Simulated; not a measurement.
# Bands by layer and vacuum level of monolayer Tl4O3, part 3 of 3

How far below the vacuum do the levels of monolayer Tl4O3 lie, and where along the normal do they sit? Spin–orbit coupling is left out of the bands unless a step names it.

DFT, PBEsol, plane-wave PAW, default files, scalar-relativistic.

So far, gap on the k-mesh (eV): step 3 (relaxing the atoms) 1.05; step 4 (bands by layer) 1.05.

## (5) Before relaxation (continued)

From the valence-band maximum. The planar mean, electrostatic potential by z:

z (Å), planar mean, electrostatic potential (eV) and a bar from the least value:
```
      0.0        4.6 ##############################
      0.5        4.6 ##############################
      1.0        4.6 ##############################
      1.5        4.6 ##############################
      2.0        4.6 ##############################
      2.5        4.6 ##############################
      3.0        4.6 ##############################
      3.5        4.6 ##############################
      4.0        4.6 ##############################
      4.5        4.6 ##############################
      5.0        4.6 ##############################
      5.5        4.5 ##############################
      6.0        4.2 #############################
      6.5        2.7 ##########################
      7.0       -2.7 ################
      7.5       -7.8 ######
      8.0       -7.4 #######
      8.5       -0.2 #####################
      9.0        1.9 #########################
      9.5       -3.4 ###############
     10.0      -10.3 #
     10.5       -8.3 #####
     11.0        0.6 ######################
     11.5        1.7 ########################
     12.0       -6.1 #########
     12.5      -10.9 
     13.0       -5.5 ##########
     13.5        1.2 #######################
     14.0        1.3 ########################
     14.5       -5.9 ##########
     15.0       -8.4 #####
     15.5       -4.3 #############
     16.0        1.8 ########################
     16.5        4.0 #############################
     17.0        4.5 ##############################
     17.5        4.6 ##############################
     18.0        4.6 ##############################
     18.5        4.6 ##############################
     19.0        4.6 ##############################
     19.5        4.6 ##############################
     20.0        4.6 ##############################
     20.5        4.6 ##############################
     21.0        4.6 ##############################
     21.5        4.6 ##############################
     22.0        4.6 ##############################
```

Levels are drawn here with a half width of 0.2 eV, so heights of A(k,E) don't compare between steps with other widths.

Side by side:

| quantity | this run | base run | difference |
| --- | --- | --- | --- |
| ionisation potential, upper face (eV) | 4.6414 | 4.7228 | -0.0814 |
| upper vacuum level less the lowest empty level (Kohn–Sham affinity) (eV) | 3.5252 | 3.6733 | -0.148 |
| gap on the k-mesh (eV) | 1.1162 | 1.0496 | 0.0666 |

One result that differs is the gap on the k-mesh, 1.12 eV against 1.05 eV.

## (6) Constant-energy maps

Analysers record intensity over the zone at fixed energy, so the same weights are taken on a square grid of wave vectors.

input.yaml

```yaml
crystal:
  lattice:
    - [7.746714752, 0.0, 0.0]
    - [0.0, 3.5029154, 0.0]
    - [0.0, 0.0, 22.6284215251]
  atoms:
    - { symbol: Tl, position: [0.3574576673, 0.25, 0.6631053298] }
    - { symbol: Tl, position: [0.9007760429, 0.25, 0.655486658] }
    - { symbol: O, position: [0.1342660801, 0.75, 0.6452195082] }
    - { symbol: Tl, position: [0.6292053996, 0.75, 0.5595585967] }
    - { symbol: O, position: [0.3489134024, 0.25, 0.549949553] }
    - { symbol: Tl, position: [0.138341892, 0.75, 0.5480442749] }
    - { symbol: O, position: [0.9446362868, 0.25, 0.544313257] }
    - { symbol: O, position: [0.5844612199, 0.75, 0.455686743] }
    - { symbol: Tl, position: [0.3907556147, 0.25, 0.4519557251] }
    - { symbol: O, position: [0.1801841043, 0.75, 0.450050447] }
    - { symbol: Tl, position: [0.8998921071, 0.25, 0.4404414033] }
    - { symbol: O, position: [0.3948314267, 0.25, 0.3547804918] }
    - { symbol: Tl, position: [0.6283214638, 0.75, 0.344513342] }
    - { symbol: Tl, position: [0.1716398394, 0.75, 0.3368946702] }
kpoints:
  mp_grid: { grid: [4, 8, 1] }
scf:
  occupations: { method: fermi_dirac, width: 0.02 }
  n_extra_bands: 16
hamiltonian:
  xc: pbesol
  pseudopotentials: { kind: paw }
output:
  forces: true
  write_potential: true
  volumetric_format: []
  eigenstates:
    kpoints:
      - [-0.3710159, 0.380053, 0.0]
      - [-0.2567646, 0.380053, 0.0]
      - [-0.1425132, 0.380053, 0.0]
      - [-0.0282619, 0.380053, 0.0]
      - [0.0859894, 0.380053, 0.0]
      - [0.2002407, 0.380053, 0.0]
      # [... 161 more points ...]
      - [-0.1142513, 0.0, 0.0]
      - [0.0, 0.0, 0.0]
    e_range: [-3.0, 1.5]
    unfold:
      supercell_matrix: [[1, 0, 0], [0, 1, 0], [0, 0, 1]]
      layers:
        axis: 3
        edges: [0.160126, 0.442724, 0.442824, 0.557174, 0.557274, 0.839873]
```

Started as:

```sh
dft run input.yaml --threads 4 --pin off --max-ram 14336MiB --backend cpu --events-out ev --progress --plain --runs-dir out
```

It took 2.9 min on 4 threads of Arm Neoverse V2, shared host; peak memory 4.1 GiB; 11 min of CPU time.

This step gave:

```
free energy                                                         : -93723.7485 eV
Fermi energy                                                        : 1.639 eV
gap on the k-mesh                                                   : 1.050 eV
ionisation potential, upper face                                    : 4.723 eV
upper vacuum level less the lowest empty level (Kohn–Sham affinity) : 3.673 eV
ionisation potential, lower face                                    : 4.723 eV
```

A(k, E = -0.30 eV), top over kx and ky. Zero: valence-band maximum; centre [0, 0, 0]; axes [1, 0, 0], [0, 1, 0].

Ten even steps from '0' (0.38 eV⁻¹) to '9' (3.08 eV⁻¹):
```
7643356896543456986533467
5664567227654567227654665
0763492001953591002943670
1864473002854582003744681
8654566657654567566654568
6532345666532356665432356
3432244223422243224422343
2444442332544452332444442
3467663333567653333667643
3369853443479743443589633
3346533333356533333356433
3434334224334334224334343
1434333002434342003334341
3434334224334334224334343
3346533333356533333356433
3369853443479743443589633
3467663333567653333667643
2444442332544452332444442
3432244223422243224422343
6532345666532356665432356
8654566657654567566654568
1864473002854582003744681
0763492001953591002943670
5664567227654567227654665
7643356896543456986533467
```
Columns: kx (Å⁻¹) from -1.11 to 1.11; rows upwards: ky (Å⁻¹) from -1.11 to 1.11.

A(k, E = -0.80 eV), top over kx and ky. Zero: valence-band maximum; centre [0, 0, 0]; axes [1, 0, 0], [0, 1, 0].

Ten even steps from '0' (0.67 eV⁻¹) to '9' (2.89 eV⁻¹):
```
3000001212000002121000003
4420044444410144444400244
3004201782014102871024003
4136612673156513762166314
4200013323200023233100024
4111111322111112231111114
8864579888764678889754688
9544446758454548576444459
9333327439233329347233339
5532337446332336447332355
4632345325532355235432364
2532235003432343005322352
1623334002423242004333261
2532235003432343005322352
4632345325532355235432364
5532337446332336447332355
9333327439233329347233339
9544446758454548576444459
8864579888764678889754688
4111111322111112231111114
4200013323200023233100024
4136612673156513762166314
3004201782014102871024003
4420044444410144444400244
3000001212000002121000003
```
Columns: kx (Å⁻¹) from -1.11 to 1.11; rows upwards: ky (Å⁻¹) from -1.11 to 1.11.

Levels are drawn here with a half width of 0.08 eV, so heights of A(k,E) don't compare between steps with other widths.

In the map at -0.30 eV the intensity peaks 0.95 Å⁻¹ from the map's centre (the map runs past the first zone), and 95 % of the points pass 30 % of that peak; the grid step of 0.09 Å⁻¹ is coarse against sharp contours.

## (7) What came out

```json
{
 "ionisation potential": "4.72 eV",
 "electron affinity (Kohn–Sham)": "3.67 eV",
 "Tl 5d centre of the filled part above −10 eV, from the plotted curve, layer 1": "-9.67 eV",
 "Tl 5d centre of the filled part above −10 eV, from the plotted curve, layer 3": "-9.32 eV"
}
```

In words: The valence top of monolayer Tl4O3 lies 4.72 eV below the vacuum and the lowest empty level 3.67 eV. At 1486.7 eV the valence spectrum has its highest listed peak within 13 eV at 10.0 eV (Tl 5d). The shell named is the one with most of the intensity, cross sections included, not always the one with most states there. With the starting positions, the ionisation potential moves from 4.72 to 4.64 eV. The structure comes from a computed Materials Project entry, not from a measurement. The in-plane lattice is the parent's, not this functional's own, and band edges are sensitive to such strain. Semilocal functionals put filled localised shells such as Tl 5d too near the top of the filled states. Spin–orbit coupling is left out, which matters for the heavy atoms here. The affinity uses the Kohn–Sham gap, which is too small, so the true affinity is lower and the true ionisation potential usually higher.

[Logs are printed without paths, hosts, clocks, repeated set-up lines and the standing remarks that a program may print on its own settings, such as how far it seeks lower states.]

[Hosts, paths, dates, database ids (printed as entryN), source tags and the programs' standing remarks are cut or masked in the printed files.]

[Maps of the electrostatic potential energy from the program leave out the sawtooth potential of an applied field or a dipole correction, so their vacuum need not be flat; work functions include it.]
